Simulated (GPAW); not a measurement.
An input for GPAW 26.7.0 (CdBr2 (R-3m)):

```python
import json
import numpy as np
from gpaw.mpi import world
from gpaw import GPAW
from gpaw.spinorbit import soc_eigenstates

path = [[0.000000, 0.000000, 0.000000],
    [0.062500, 0.062500, 0.062500],
    [0.125000, 0.125000, 0.125000],
    [0.187500, 0.187500, 0.187500],
    [0.250000, 0.250000, 0.250000],
    [0.312500, 0.312500, 0.312500],
    [0.375000, 0.375000, 0.375000],
    [0.437500, 0.437500, 0.437500],
    [0.500000, 0.500000, 0.500000],
    [0.538869, 0.461131, 0.500000],
    [0.577738, 0.422262, 0.500000],
    [0.616607, 0.383393, 0.500000],
    [0.655476, 0.344524, 0.500000],
    [0.694345, 0.305655, 0.500000],
    [0.733214, 0.266786, 0.500000],
    [0.772083, 0.227917, 0.500000],
    [0.810953, 0.189047, 0.500000],
    [0.500000, -0.189047, 0.189047],
    [0.500000, -0.165417, 0.165417],
    [0.500000, -0.141786, 0.141786],
    [0.500000, -0.118155, 0.118155],
    [0.500000, -0.094524, 0.094524],
    [0.500000, -0.070893, 0.070893],
    [0.500000, -0.047262, 0.047262],
    [0.500000, -0.023631, 0.023631],
    [0.500000, 0.000000, 0.000000],
    [0.437500, 0.000000, 0.000000],
    [0.375000, 0.000000, 0.000000],
    [0.312500, 0.000000, 0.000000],
    [0.250000, 0.000000, 0.000000],
    [0.187500, 0.000000, 0.000000],
    [0.125000, 0.000000, 0.000000],
    [0.062500, 0.000000, 0.000000],
    [0.000000, 0.000000, 0.000000],
    [0.043065, -0.043065, 0.000000],
    [0.086131, -0.086131, 0.000000],
    [0.129196, -0.129196, 0.000000],
    [0.172262, -0.172262, 0.000000],
    [0.215327, -0.215327, 0.000000],
    [0.258393, -0.258393, 0.000000],
    [0.301458, -0.301458, 0.000000],
    [0.344524, -0.344524, 0.000000],
    [0.655476, 0.000000, 0.344524],
    [0.636042, 0.000000, 0.363958],
    [0.616607, 0.000000, 0.383393],
    [0.597173, 0.000000, 0.402827],
    [0.577738, 0.000000, 0.422262],
    [0.558304, 0.000000, 0.441696],
    [0.538869, 0.000000, 0.461131],
    [0.519435, 0.000000, 0.480565],
    [0.500000, 0.000000, 0.500000],
    [0.437500, 0.000000, 0.437500],
    [0.375000, 0.000000, 0.375000],
    [0.312500, 0.000000, 0.312500],
    [0.250000, 0.000000, 0.250000],
    [0.187500, 0.000000, 0.187500],
    [0.125000, 0.000000, 0.125000],
    [0.062500, 0.000000, 0.062500],
    [0.000000, 0.000000, 0.000000]]
calc = GPAW('gs.gpw').fixed_density(kpts=path,
    symmetry='off',
    nbands=23,
    convergence={'bands': 19},
    txt='bands.txt')
res = {}
kpts = calc.get_ibz_k_points()
res['kpts'] = kpts
res['eigenvalues'] = [calc.get_eigenvalues(kpt=k) for k in range(len(kpts))]
res['n_electrons'] = calc.get_number_of_electrons()
res['soc'] = soc_eigenstates(calc).eigenvalues()

if world.rank == 0:
    with open('result.json', 'w') as f:
        json.dump(res, f, default=lambda x: x.tolist())
```

The database entry behind the starting cell has ideal inner coordinates that were not refined, so it need not match the best structure at ambient conditions.

```sh
mpirun -n 4 gpaw python run.py
```

**Question.** How long will it take on 4 MPI ranks of Arm Neoverse V2, shared host, and how much memory?

It took 20 s; on shared hardware allow 9.8 s to 39 s. Peak host memory was 0.89 GiB.

[Paths, hosts, dates, memory and timing lines, banners, echoed tables and standing remarks are left out of the program output.]

[Logs are printed without paths, hosts, clocks, repeated set-up lines and the standing remarks that a program may print on its own settings, such as how far it seeks lower states.]

[Runs of the session that timed out or met a known fault of the program may be left out.]

[Hosts, paths, dates, database ids (printed as entryN), source tags and the programs' standing remarks are cut or masked in the printed files.]
